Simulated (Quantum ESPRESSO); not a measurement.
# InP (F-43m): pressure coefficients of the zone-centre modes

How do the zone-centre modes of InP (F-43m) shift under hydrostatic pressure?

Calculated with Quantum ESPRESSO 7.5; DFT LDA, scalar-relativistic, plane waves, PseudoDojo norm-conserving pseudopotentials.

The database entry behind the starting cell differs from later determinations by our own check (0.1 to 0.3 % short, probably kX units), so it need not match the best structure at ambient conditions.

## (1) The relaxed structure

It takes space group F-43m (No. 216, cubic). Conventional cell: a = 5.823 Å, b = 5.823 Å, c = 5.823 Å, α = 90.00°, β = 90.00°, γ = 90.00°. Nearest to In lie 4 P at 2.52 Å. P has 4 In at 2.52 Å nearest. Farther neighbours are not listed.

This is the cell after its relaxation at this level of theory, not the database cell from which that began.

## (2) Runs at several pressures

At each target pressure cell and atoms are relaxed, then the response at Γ is solved (no LO-TO term, no sum rule). Modes are followed by their symmetry labels, the optical ones numbered from below. Cutoff 77 Ry, k mesh 12×12×12. The relaxations use a cutoff a fifth higher.

From the response at 20 GPa:

The log of the run:

```text
[banners, grids, parts of the stress and lines that vanish by symmetry left out]
Program PHONON v.7.5
     Reading xml data from directory:

[...]
Exchange-correlation= PW
                           (   1   4   0   0   0   0   0)
[...]
kinetic-energy cut-off    =      77.0000  Ry
     charge density cut-off    =     308.0000  Ry
     convergence threshold     =      1.0E-18
[...]
Exchange-correlation= PW
                           (   1   4   0   0   0   0   0)
[...]
q = (   0.0000000   0.0000000   0.0000000 )
     25 Sym.Ops. (with q -> -q+G )
     G cutoff =  835.1783  (  25269 G-vectors)     FFT grid: ( 45, 45, 45)
     number of k points=    72
[...]
Mode symmetry, T_d (-43m)  point group:
[...]
Dielectric constant
[...]
End of electric fields calculation
          Dielectric constant in cartesian axis
          (       9.993184942       0.000000000      -0.000000000 )
          (       0.000000000       9.993184942       0.000000000 )
          (      -0.000000000       0.000000000       9.993184942 )
          Effective charges (d Force / dE) in cartesian axis without acoustic sum rule applied (asr)
           atom    1  In    Mean Z*:        2.18811
      Ex  (        2.18811        0.00000        0.00000 )
      Ey  (        0.00000        2.18811       -0.00000 )
      Ez  (        0.00000        0.00000        2.18811 )
           atom    2  P     Mean Z*:       -2.19615
      Ex  (       -2.19615        0.00000        0.00000 )
      Ey  (        0.00000       -2.19615       -0.00000 )
      Ez  (       -0.00000       -0.00000       -2.19615 )
          Effective charges Sum: Mean:       -0.00804
[...]
Effective charges (d Force / dE) in cartesian axis with asr applied:
           atom    1  In    Mean Z*:        2.19213
[...]
atom    2  P     Mean Z*:       -2.19213
[...]
Representation #   1 modes #   1   2   3
[...]
End of self-consistent calculation
     Convergence has been achieved
     Representation #   2 modes #   4   5   6
[...]
End of self-consistent calculation
     Convergence has been achieved
[...]
Dielectric constant in cartesian axis
          (       9.993184942       0.000000000      -0.000000000 )
          (       0.000000000       9.993184942       0.000000000 )
          (      -0.000000000       0.000000000       9.993184942 )
          Effective charges (d Force / dE) in cartesian axis without acoustic sum rule applied (asr)
           atom    1  In    Mean Z*:        2.18811
      Ex  (        2.18811        0.00000        0.00000 )
      Ey  (        0.00000        2.18811       -0.00000 )
      Ez  (        0.00000        0.00000        2.18811 )
           atom    2  P     Mean Z*:       -2.19615
      Ex  (       -2.19615        0.00000        0.00000 )
      Ey  (        0.00000       -2.19615       -0.00000 )
      Ez  (       -0.00000       -0.00000       -2.19615 )
          Effective charges Sum: Mean:       -0.00804
[...]
Effective charges (d Force / dE) in cartesian axis with asr applied:
           atom    1  In    Mean Z*:        2.19213
[...]
atom    2  P     Mean Z*:       -2.19213
[...]
q = (    0.000000000   0.000000000   0.000000000 )
[...]
freq (    1) =       0.057460 [THz] =       1.916645 [cm-1]
     freq (    2) =       0.057460 [THz] =       1.916645 [cm-1]
     freq (    3) =       0.057460 [THz] =       1.916645 [cm-1]
     freq (    4) =      11.534466 [THz] =     384.748360 [cm-1]
     freq (    5) =      11.534466 [THz] =     384.748360 [cm-1]
     freq (    6) =      11.534466 [THz] =     384.748360 [cm-1]
[...]
Mode symmetry, T_d (-43m)  point group:
     freq (   1-   3) =          1.9  [cm-1]   --> T_2  G_15 P_4   I+R
     freq (   4-   6) =        384.7  [cm-1]   --> T_2  G_15 P_4   I+R

   JOB DONE.
```

The run near 4.0 GPa is held back.

```tsv
pressure (GPa)	volume (Å³/atom)	T2 (cm⁻¹)
-4.00	26.346	278.81
0.00	24.674	304.21
3.99	23.473	?
8.00	22.527	342.16
12.00	21.750	357.72
16.00	21.089	371.81
20.00	20.516	384.75
```

## (3) The fit

With u = ln(V/V₀), counted from the first relaxed cell, a cubic through P(u) has the slope −B at u = 0, which gives B = 71 GPa. Polynomials ln ω = ln ω₀ − γ u + c u² + d u³ through the other rows give γ, and the pressure coefficient is dω/dP = γ ω₀ / B. The held-back run has u = -0.0499.

```tsv
mode	ω₀ (cm⁻¹)	γ	c	d	dω/dP (cm⁻¹/GPa)	secant from -4 to 8 GPa	predicted at 4.0 GPa
T2	304.2	1.313	-0.25	-0.2	5.62	5.28	324.6
```

## (4) The run that was held back

The log of the run:

```text
[banners, grids, parts of the stress and lines that vanish by symmetry left out]
[banner, memory and clock lines left out]
Program PHONON v.7.5

[...]
Exchange-correlation= PW
                           (   1   4   0   0   0   0   0)
[...]
kinetic-energy cut-off    =      77.0000  Ry
     charge density cut-off    =     308.0000  Ry
     convergence threshold     =      1.0E-18
[...]
Exchange-correlation= PW
                           (   1   4   0   0   0   0   0)
[...]
q = (   0.0000000   0.0000000   0.0000000 )
     25 Sym.Ops. (with q -> -q+G )
     G cutoff =  913.6040  (  28811 G-vectors)     FFT grid: ( 45, 45, 45)
     number of k points=    72
[...]
Mode symmetry, T_d (-43m)  point group:
[...]
Dielectric constant
[...]
End of electric fields calculation
          Dielectric constant in cartesian axis
          (      11.360013110       0.000000000       0.000000000 )
          (       0.000000000      11.360013110      -0.000000000 )
          (       0.000000000      -0.000000000      11.360013110 )
          Effective charges (d Force / dE) in cartesian axis without acoustic sum rule applied (asr)
           atom    1  In    Mean Z*:        2.38842
      Ex  (        2.38842        0.00000        0.00000 )
      Ey  (        0.00000        2.38842       -0.00000 )
      Ez  (        0.00000       -0.00000        2.38842 )
           atom    2  P     Mean Z*:       -2.40327
      Ex  (       -2.40327        0.00000       -0.00000 )
      Ey  (        0.00000       -2.40327       -0.00000 )
      Ez  (       -0.00000       -0.00000       -2.40327 )
[...]
Representation #   1 modes #   1   2   3
[...]
End of self-consistent calculation
     Convergence has been achieved
     Representation #   2 modes #   4   5   6
[...]
End of self-consistent calculation
     Convergence has been achieved
[...]
Dielectric constant in cartesian axis
          (      11.360013110       0.000000000       0.000000000 )
          (       0.000000000      11.360013110      -0.000000000 )
          (       0.000000000      -0.000000000      11.360013110 )
          Effective charges (d Force / dE) in cartesian axis without acoustic sum rule applied (asr)
           atom    1  In    Mean Z*:        2.38842
      Ex  (        2.38842        0.00000        0.00000 )
      Ey  (        0.00000        2.38842       -0.00000 )
      Ez  (        0.00000       -0.00000        2.38842 )
           atom    2  P     Mean Z*:       -2.40327
      Ex  (       -2.40327        0.00000       -0.00000 )
      Ey  (        0.00000       -2.40327       -0.00000 )
      Ez  (       -0.00000       -0.00000       -2.40327 )
          Effective charges Sum: Mean:       -0.01484
[...]
Effective charges (d Force / dE) in cartesian axis with asr applied:
           atom    1  In    Mean Z*:        2.39584
[...]
atom    2  P     Mean Z*:       -2.39584
[...]
q = (    0.000000000   0.000000000   0.000000000 )
[...]
freq (    1) =      -0.030594 [THz] =      -1.020514 [cm-1]
     freq (    2) =      -0.030594 [THz] =      -1.020514 [cm-1]
     freq (    3) =      -0.030594 [THz] =      -1.020514 [cm-1]
     freq (    4) =       9.731694 [THz] =     324.614376 [cm-1]
     freq (    5) =       9.731694 [THz] =     324.614376 [cm-1]
     freq (    6) =       9.731694 [THz] =     324.614376 [cm-1]
[...]
Mode symmetry, T_d (-43m)  point group:
     freq (   1-   3) =         -1.0  [cm-1]   --> T_2  G_15 P_4   I+R
     freq (   4-   6) =        324.6  [cm-1]   --> T_2  G_15 P_4   I+R
```

It gives 324.61 (T2) cm⁻¹; the miss is 0.01 cm⁻¹.

## (5) Outcome

```json
{
  "pressure coefficient of T2": "5.62 cm⁻¹/GPa",
  "bulk modulus": "71.1 GPa"
}
```

What this shows: The T2 mode of InP (F-43m) shifts by 5.6 cm⁻¹ a GPa at zero pressure. These are harmonic values at zero temperature for the structure held in this symmetry; a run at Γ can't show instabilities elsewhere in the zone, and a change of phase was not looked for.

Wall times in the study that this comes from, which may hold more runs than are used here (LDA, InP, 2 atoms, k-mesh 12×12×12, cutoff 77 Ry), all on 8 MPI ranks of Arm Neoverse V1, shared host:

| program | run | runs | wall time |
| --- | --- | --- | --- |
| Quantum ESPRESSO's pw.x | SCF | 7 | 10 to 11 s each |
| Quantum ESPRESSO's ph.x | phonons by linear response | 7 | 3.6 to 4 min each |

Each time is that of one step. Some steps read the files of earlier runs, which need not all be listed here.

[Host names and launcher messages were left out of these logs when they were recorded.]

[Logs are printed without paths, hosts, clocks, repeated set-up lines and the standing remarks that a program may print on its own settings, such as how far it seeks lower states.]

[Hosts, paths, dates, database ids (printed as entryN), source tags and the programs' standing remarks are cut or masked in the printed files.]
